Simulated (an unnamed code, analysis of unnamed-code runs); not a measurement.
# BaMg2Sb2(101): segregation of Ca_Mg

How does the energy of Ca_Mg change with depth under the (101) face of BaMg2Sb2? Model: a cell of 40 host atoms with 1 Mg taken out and 1 Ca put in, a symmetric slab with vacuum.

Main program and level: unnamed code; plane-wave PAW DFT, PBEsol and LDA; a slab with vacuum, neutral defects.

## 1. The starting structure

The cell holds 40 atoms: 8 Ba, 15 Mg, 16 Sb and 1 Ca. Cell: a = 9.597 Å, b = 9.506 Å, c = 27.000 Å, α = 90.0°, β = 90.0°, γ = 75.4°. It derives from BaMg2Sb2 (space group P-3m1), repeated 2×1×1. Vacuum lies along c. Nearest the centre at fractional (0.577, -0.057, 0.693): Ca30 at 0.00 Å, Sb38 at 2.71 Å, Sb40 at 2.83 Å, Sb20 at 2.83 Å, Mg12 at 3.13 Å, Mg32 at 3.13 Å, Ba24 at 4.03 Å, Mg9 at 4.14 Å.

As a file:

```xyz
40
Lattice="9.5971 0.0000 0.0000 2.3993 9.1982 0.0000 0.0000 0.0000 27.0000" Properties=species:S:1:pos:R:3
Ba    5.4002    8.8278   11.7240
Ba    3.0004    6.7309    8.1531
Ba    3.0016    3.6791   18.8519
Ba    0.6017    1.5828   15.2810
Mg    5.4004    3.7314    7.9831
Mg    3.0002    5.5060   11.8819
Mg    3.0014    1.7410    8.2915
Mg    5.4005    2.9895   11.4308
Mg    5.4001    7.4205   15.5750
Mg    0.6011   -0.5283   18.7155
Mg    3.0012    4.9042   15.1226
Mg    5.3999    6.6788   19.0222
Sb    0.6022    0.8323    9.4882
Sb    3.0010    2.8668   13.0660
Sb    3.0019    3.8054    6.5332
Sb    5.3997    5.6589   10.2649
Sb    5.4007    4.7509   16.7400
Sb    3.0006    6.6039   20.4716
Sb    3.0006    7.5436   13.9390
Sb    3.0001    0.3793   17.5167
Ba   10.1990    8.8275   11.7242
Ba    7.7986    6.7315    8.1537
Ba    7.8004    3.6793   18.8519
Ba    5.4001    1.5826   15.2811
Mg   10.1990    3.7316    7.9806
Mg    7.7993    5.5058   11.8821
Mg    7.8001    1.7413    8.2903
Mg   10.1987    2.9894   11.4296
Mg   10.1987    7.4209   15.5752
Ca    5.3996   -0.5283   18.7147
Mg    7.8002    4.9044   15.1226
Mg   10.1984    6.6791   19.0227
Sb    5.4013    0.8330    9.4888
Sb    7.8000    2.8666   13.0661
Sb    7.7992    3.8065    6.5330
Sb   10.1982    5.6586   10.2641
Sb   10.1994    4.7513   16.7403
Sb    7.7989    6.6043   20.4713
Sb    7.7993    7.5438   13.9389
Sb    7.7989    0.3797   17.5169
```

The cell's shortest repeat is 9.5 Å.

## 2. The clean slab

The slab is cut stoichiometric, symmetric and without a dipole, at the in-plane lattice of the database's bulk structure, and all its atoms relax. Miller indices refer to pymatgen's conventional standard cell, whose axes can be ordered otherwise than in the space-group symbol.

slab/input.yaml

```yaml
crystal:
  lattice:
    - [4.798539, 0.0, 0.0]
    - [2.39927, 9.198171, 0.0]
    - [0.0, 0.0, 27.0]
  atoms:
    - { symbol: Ba, position: [0.6427975, 0.964405, 0.4313452] }
    - { symbol: Ba, position: [0.2448553, 0.7602893, 0.2940356] }
    - { symbol: Ba, position: [0.4386818, 0.3726365, 0.7059644] }
    - { symbol: Ba, position: [0.0407396, 0.1685208, 0.5686548] }
    - { symbol: Mg, position: [0.9287627, 0.3924746, 0.2999845] }
    - { symbol: Mg, position: [0.3267048, 0.5965904, 0.4372941] }
    - { symbol: Mg, position: [0.560948, 0.128104, 0.2880867] }
    - { symbol: Mg, position: [0.9588901, 0.3322197, 0.4253963] }
    - { symbol: Mg, position: [0.724647, 0.8007061, 0.5746037] }
    - { symbol: Mg, position: [0.1225891, 0.0048218, 0.7119133] }
    - { symbol: Mg, position: [0.3568323, 0.5363354, 0.5627059] }
    - { symbol: Mg, position: [0.7547744, 0.7404512, 0.7000155] }
    - { symbol: Sb, position: [0.0695744, 0.1108513, 0.3485714] }
    - { symbol: Sb, position: [0.4675165, 0.314967, 0.485881] }
    - { symbol: Sb, position: [0.4201363, 0.4097274, 0.2394998] }
    - { symbol: Sb, position: [0.8180785, 0.6138431, 0.3768094] }
    - { symbol: Sb, position: [0.8654586, 0.5190827, 0.6231906] }
    - { symbol: Sb, position: [0.2634008, 0.7231984, 0.7605002] }
    - { symbol: Sb, position: [0.2160206, 0.8179588, 0.514119] }
    - { symbol: Sb, position: [0.6139627, 0.0220745, 0.6514286] }
basis:
  ecutwfc: 420
  xc_grid: 2
hamiltonian:
  xc: pbesol
kpoints:
  mp_grid: { grid: [2, 2, 1] }
scf:
  occupations: { method: fermi_dirac, width: 0.01 }
  max_iter: 100
relax:
  f_tol: 0.01
  max_steps: 100
  random_displacement: { amplitude: 0.03, seed: 4425 }
output:
  forces: true
  eigenvalues: true
```

Started as:

```bash
$ dft run input.yaml --threads 8 --pin off --max-ram 18841MiB --backend cpu --events-out ev --progress --plain --runs-dir out
```

Numbers of over 12 decimals in the logs are rounded to 6 here.

What it wrote:

```text
[... repeated set-up lines and file paths are left out, and long positions are rounded to six places ...]
The last accepted step is kept in <dir> (removed where the run ends without a failure and the disk answers)
Engine: dft, aarch64-unknown-linux-gnu
Pseudopotentials: kind: paw
Pseudopotential: Ba, paw, valence charge 10, recommended cutoff 420 eV (normal), Ba.paw
Pseudopotential: Mg, paw, valence charge 10, recommended cutoff 420 eV (normal), Mg.paw
Pseudopotential: Sb, paw, valence charge 15, recommended cutoff 420 eV (normal), Sb.paw
Functional definition: PBEsol
  exchange = pbesol_x
  correlation = pbesol_c
Crystal: 20 atoms, lattice volume = 1191.720 Å³
Basis set: ecut = 420 eV, 23165 PW (Γ), exchange–correlation on 72×128×384 points (8 copies of the dense FFT grid, shifted against one another)
Bands: 144, of which v1, the nominal top of the filled ones, is band 120 counted from 1 (119 counted from 0)
Symmetry: 1 space group operations
k-points: 4
Non-local potential: Ba, projectors of the file, l = 0: 3, l = 1: 2, l = 2: 2, l = 3: 2
Non-local potential: Mg, projectors of the file, l = 0: 3, l = 1: 2, l = 2: 1
Non-local potential: Sb, projectors of the file, l = 0: 2, l = 1: 2, l = 2: 2, l = 3: 2
PAW form: soft (Blöchl's): semilocal exchange-correlation on the pseudo side does not see the compensation charge
PAW frozen core: Ba, regenerated for the run's functional, and the local potential with it (the file was generated under x = pbe(κ = 0.804, μ = 0.219515), c = pbe(β = 0.066725))
PAW frozen core: Mg, regenerated for the run's functional, and the local potential with it (the file was generated under x = pbe(κ = 0.804, μ = 0.219515), c = pbe(β = 0.066725))
PAW frozen core: Sb, regenerated for the run's functional, and the local potential with it (the file was generated under x = pbe(κ = 0.804, μ = 0.219515), c = pbe(β = 0.066725))
PAW one-centre angular grid: Ba, 194 points (default); XC on 64 Gauss nodes
PAW one-centre angular grid: Mg, 110 points (default); XC on 64 Gauss nodes
PAW one-centre angular grid: Sb, 590 points (default); XC on 64 Gauss nodes
Initial density: superposition of atomic densities (neutral atoms: chi_scale 0, normalization atom), corrected by the library's trained network
Initial wavefunctions: pseudopotential atomic-orbital guess
Functional: x = pbesol(κ = 0.804, μ = 0.123457), c = pbesol(β = 0.046)
SCF iter   1: F=—  HF=-90020.718153 eV  |F-HF|=—  |Δ(HF+E_count)|=         —  Δρ=2.59e-3  dr2=1.05e-1  ethr=1.77e-3  ⟨swp⟩=11.0  Hψ=2851  notcnv=0  defer=37
preconditioner: auto → LDOS  [metal: Δε(μ)=0.008 eV  Ē_g=5.778 eV  σ=0.010 eV  W_gap=0.21  n_scr=178 (ndim 8)  ℏωp=8.6 eV  f_vac=0.416  D(μ)=24.24/eV (n_scr^D=148)  β→1.0]
[...]
Internal energy: -90022.001922 eV  (E = F + TS)
E sigma→0 (E₀):  -90022.001922 eV
Fermi energy:    2.047823 eV
--- Per-component energies (eV) ---
  E_band       = -5795.225602
  E_kinetic    = 2949.636936
  E_local      = -148590.132370  (includes V_loc(G=0)·N_el)
  E_nonlocal   = 3924.224755
  E_hartree    = 70937.781596
  E_xc         = -1996.752148
  E_vxc        = -1613.570341  (∫ρ·V_xc dr)
  E_paw        = -58822.728894  (= ΣΔE_a)
  E_vpaw       = -4340.974055  (= ΣTr[D̂ρ^β])
  E_aug_tail   = -0.000042  (compensation charges beyond the density's cutoff)
  E_ewald      = 41572.236758
  E_core_change = 3.731487  (= ΣΔE_core)
  E_smearing   = -0.000000  (= −TS)
  E_closure    = 0.000000  (closes the sum)
  Σ components = -90022.001922   (vs F -90022.001922, Δ=0.00e0)
--- Forces (eV/Å), atoms counted from 1 ---
  atom   1  Ba    -0.00005998     0.00045119    -0.00039555
  atom   2  Ba     0.00011971     0.00159981     0.00125239
  atom   3  Ba     0.00012268    -0.00197192    -0.00041413
  atom   4  Ba    -0.00007335    -0.00175238     0.00163597
  atom   5  Mg    -0.00009248     0.00345506    -0.00057130
  atom   6  Mg     0.00009305    -0.00039766     0.00039363
  atom   7  Mg    -0.00022376    -0.00205821    -0.00009190
  atom   8  Mg     0.00009312     0.00033672     0.00134489
[...]
atom  17  Sb    -0.00010659    -0.00106379     0.00366120
  atom  18  Sb     0.00009696    -0.00243751     0.00061405
  atom  19  Sb    -0.00015142     0.00301476    -0.00139638
  atom  20  Sb    -0.00012920     0.00321114    -0.00074277
  max |Σ_I F_I| component: 1.64e-5 eV/Å
--- Band table (eV) ---
  k-point 0: bands = ["-73.9667", "-73.9663", "-73.9644", "-73.9640", [... 136 left out ...] "5.0778", "5.0822", "5.1502", "5.2632"]
  k-point 1: bands = ["-73.9667", "-73.9663", "-73.9644", "-73.9641", [... 136 left out ...] "5.0019", "5.0129", "5.1213", "5.2423"]
  [... further k-points left out ...]
--- Relaxed structure (8 steps of the walk, 7 accepted, 0 SCFs on fresh bases) ---
  F+E_penalty+E_count = -90022.00192200 eV   max|allowed force component| = 3.795e-3 eV/Å
  atoms:
    - { symbol: Ba, position: [0.645590, 0.959598, 0.435008] }
    - { symbol: Ba, position: [0.260797, 0.729155, 0.303942] }
    - { symbol: Ba, position: [0.424081, 0.402629, 0.696234] }
    - { symbol: Ba, position: [0.039300, 0.172215, 0.565168] }
    - { symbol: Mg, position: [0.924881, 0.400923, 0.298170] }
    - { symbol: Mg, position: [0.326340, 0.598100, 0.440420] }
    - { symbol: Mg, position: [0.533037, 0.184651, 0.309326] }
    - { symbol: Mg, position: [0.962748, 0.325273, 0.423717] }
    - { symbol: Mg, position: [0.722166, 0.806506, 0.576479] }
    - { symbol: Mg, position: [0.151851, -0.052912, 0.690854] }
    - { symbol: Mg, position: [0.358575, 0.533685, 0.559770] }
    - { symbol: Mg, position: [0.759972, 0.730830, 0.702019] }
    - { symbol: Sb, position: [0.081139, 0.088443, 0.353999] }
    - { symbol: Sb, position: [0.469253, 0.312283, 0.484024] }
    - { symbol: Sb, position: [0.420396, 0.409867, 0.245689] }
    - { symbol: Sb, position: [0.817939, 0.614907, 0.380155] }
    - { symbol: Sb, position: [0.866976, 0.516868, 0.620026] }
    - { symbol: Sb, position: [0.264427, 0.721915, 0.754501] }
    - { symbol: Sb, position: [0.215654, 0.819521, 0.516173] }
    - { symbol: Sb, position: [0.603725, 0.043356, 0.646185] }
[key lines of the parts left out:]
SCF converged after 6 iterations
Free energy (F): -90022.001922 eV
```

Elapsed: 60 s, on 8 threads of Arm Neoverse V1, shared host; peak memory 3.2 GiB.

Relaxation path:

| step | energy less that of the first step (eV) | largest force component (eV/Å) |
| --- | --- | --- |
| 1 | 0.0000 | 1.0281 |
| 2 | -0.8179 | 0.6070 |
| 3 | -1.1541 | 0.3575 |
| 4 | -1.2437 | 0.1947 |
| 5 | -1.2867 | 0.0566 |
| 6 | -1.2802 | 0.1450 |
| 7 | -1.2961 | 0.0128 |
| 8 | -1.2963 | 0.0038 |

Relaxation step 6 was tried and not accepted.

The atoms that moved most (Å, from the sites as typed, ahead of the random displacement, the mean shift of all atoms taken out):

| atom | dx | dy | dz | length |
| --- | --- | --- | --- | --- |
| Mg10 | 0.000 | -0.526 | -0.571 | 0.776 |
| Mg7 | 0.000 | 0.525 | 0.571 | 0.776 |
| Ba3 | 0.000 | 0.281 | -0.265 | 0.387 |
| Ba2 | 0.000 | -0.281 | 0.265 | 0.386 |
| Sb20 | 0.000 | 0.201 | -0.144 | 0.247 |
| Sb13 | 0.000 | -0.201 | 0.144 | 0.247 |
| Sb15 | 0.000 | 0.007 | 0.165 | 0.165 |
| Sb18 | 0.000 | -0.007 | -0.164 | 0.165 |

The relaxed structure:

```xyz
20
Lattice="4.7985 0.0000 0.0000 2.3993 9.1982 0.0000 0.0000 0.0000 27.0000" Properties=species:S:1:pos:R:3
Ba    5.4002    8.8265   11.7452
Ba    3.0009    6.7069    8.2064
Ba    3.0010    3.7035   18.7983
Ba    0.6018    1.5841   15.2595
Mg    5.4000    3.6878    8.0506
Mg    3.0010    5.5014   11.8913
Mg    3.0008    1.6985    8.3518
Mg    5.4002    2.9919   11.4404
Mg    5.4004    7.4184   15.5649
Mg    0.6017   -0.4867   18.6531
Mg    3.0011    4.9089   15.1138
Mg    5.4002    6.7223   18.9545
Sb    0.6015    0.8135    9.5580
Sb    3.0010    2.8724   13.0687
Sb    3.0007    3.7700    6.6336
Sb    5.4002    5.6560   10.2642
Sb    5.4003    4.7542   16.7407
Sb    3.0009    6.6403   20.3715
Sb    3.0011    7.5381   13.9367
Sb    3.0010    0.3988   17.4470
```

With the common shift taken out, atoms move by up to 0.78 Å from the bulk-cut sites, and by up to 0.57 Å along the normal.

On a dense mesh the slab's energy differs by 65 meV an atom, so the supercells take one more k-point along each vector.

## 3. Does the supercell reconstruct?

The clean supercell is relaxed from displaced atoms, since a reconstruction that only the larger cell allows would otherwise be counted to the defect.

pristine.relax/input.yaml

```yaml
crystal:
  lattice:
    - [9.597078, 0.0, 0.0]
    - [2.39927, 9.198171, 0.0]
    - [0.0, 0.0, 27.0]
  atoms:
    - { symbol: Ba, position: [0.32279493, 0.95959782, 0.43500772] }
    - { symbol: Ba, position: [0.13039824, 0.72915478, 0.30394154] }
    - { symbol: Ba, position: [0.21204062, 0.40262912, 0.69623441] }
    - { symbol: Ba, position: [0.01964983, 0.17221529, 0.56516804] }
[... 30 atom lines left out ...]
    - { symbol: Sb, position: [0.71019783, 0.40986668, 0.24568921] }
    - { symbol: Sb, position: [0.90896951, 0.61490674, 0.38015539] }
    - { symbol: Sb, position: [0.93348798, 0.51686799, 0.62002581] }
    - { symbol: Sb, position: [0.63221362, 0.72191536, 0.7545014] }
    - { symbol: Sb, position: [0.60782682, 0.81952111, 0.51617342] }
    - { symbol: Sb, position: [0.80186254, 0.04335633, 0.64618547] }
basis:
  ecutwfc: 420
  xc_grid: 2
hamiltonian:
  xc: pbesol
kpoints:
  mp_grid: { grid: [2, 3, 1] }
scf:
  occupations: { method: fermi_dirac, width: 0.01 }
  max_iter: 100
output:
  forces: true
relax:
  f_tol: 0.015
  max_steps: 80
  random_displacement: { amplitude: 0.05, seed: 4434 }
```

What it wrote:

```text
[...]
Crystal: 40 atoms, lattice volume = 2383.440 Å³
Basis set: ecut = 420 eV, 46513 PW (Γ), exchange–correlation on 144×128×384 points (8 copies of the dense FFT grid, shifted against one another)
Bands: 288, of which v1, the nominal top of the filled ones, is band 240 counted from 1 (239 counted from 0)
Symmetry: 1 space group operations
k-points: 4 of 6 (time reversal used)
[...]
SCF iter   1: F=—  HF=-180046.256211 eV  |F-HF|=—  |Δ(HF+E_count)|=         —  Δρ=2.14e-3  dr2=3.08e-1  ethr=1.77e-3  ⟨swp⟩=10.2  Hψ=5606  notcnv=0  defer=109
[...]
SCF iter   8: F=-180046.202622 eV  HF=-180046.202621 eV  |F-HF|=7.46e-7  |Δ(HF+E_count)|=   7.79e-6  Δρ=6.62e-6  dr2=2.17e-6  ethr=1.17e-9  ⟨swp⟩=5.0  Hψ=4095  notcnv=0
SCF 1 converged in 8 iterations: F = -180046.202622 eV  dr2 = 2.17e-6
[...]
- { symbol: Sb, position: [0.210598, 0.413850, 0.241722] }
    - { symbol: Sb, position: [0.410061, 0.615365, 0.379936] }
    - { symbol: Sb, position: [0.434848, 0.516652, 0.619753] }
    - { symbol: Sb, position: [0.134400, 0.718100, 0.757961] }
    - { symbol: Sb, position: [0.108861, 0.820267, 0.516013] }
    - { symbol: Sb, position: [0.303524, 0.041377, 0.648521] }
    - { symbol: Ba, position: [0.824022, 0.959839, 0.433981] }
    - { symbol: Ba, position: [0.630872, 0.731970, 0.301741] }
    - { symbol: Ba, position: [0.714013, 0.400151, 0.697972] }
    - { symbol: Ba, position: [0.520899, 0.172200, 0.565721] }
[...]
- { symbol: Mg, position: [0.862224, 0.806918, 0.576613] }
    - { symbol: Mg, position: [0.578224, -0.057292, 0.692889] }
    - { symbol: Mg, position: [0.680697, 0.533335, 0.559849] }
    - { symbol: Mg, position: [0.882359, 0.726276, 0.704298] }
[...]
- { symbol: Sb, position: [0.934850, 0.516692, 0.619763] }
    - { symbol: Sb, position: [0.634366, 0.718143, 0.757951] }
    - { symbol: Sb, position: [0.608869, 0.820281, 0.516008] }
    - { symbol: Sb, position: [0.803544, 0.041424, 0.648529] }
[key lines of the parts left out:]
SCF converged after 7 iterations
Free energy (F): -180046.504791 eV
Fermi energy:    2.054412 eV
```

The job ended after 3.6 min (8 threads; peak memory 9.1 GiB).

Atoms end at most 0.11 Å from the small cell's positions, with the small cell's period kept: the change of k-points moves them, and the defects are built on these positions.

(Part 1 of 3 ends here.)

[Logs are printed without paths, hosts, clocks, repeated set-up lines and the standing remarks that a program may print on its own settings, such as how far it seeks lower states.]

[Hosts, paths, dates, database ids (printed as entryN), source tags and the programs' standing remarks are cut or masked in the printed files.]

[Maps of the electrostatic potential energy from the unnamed code leave out the sawtooth potential of an applied field or a dipole correction, so their vacuum need not be flat.]
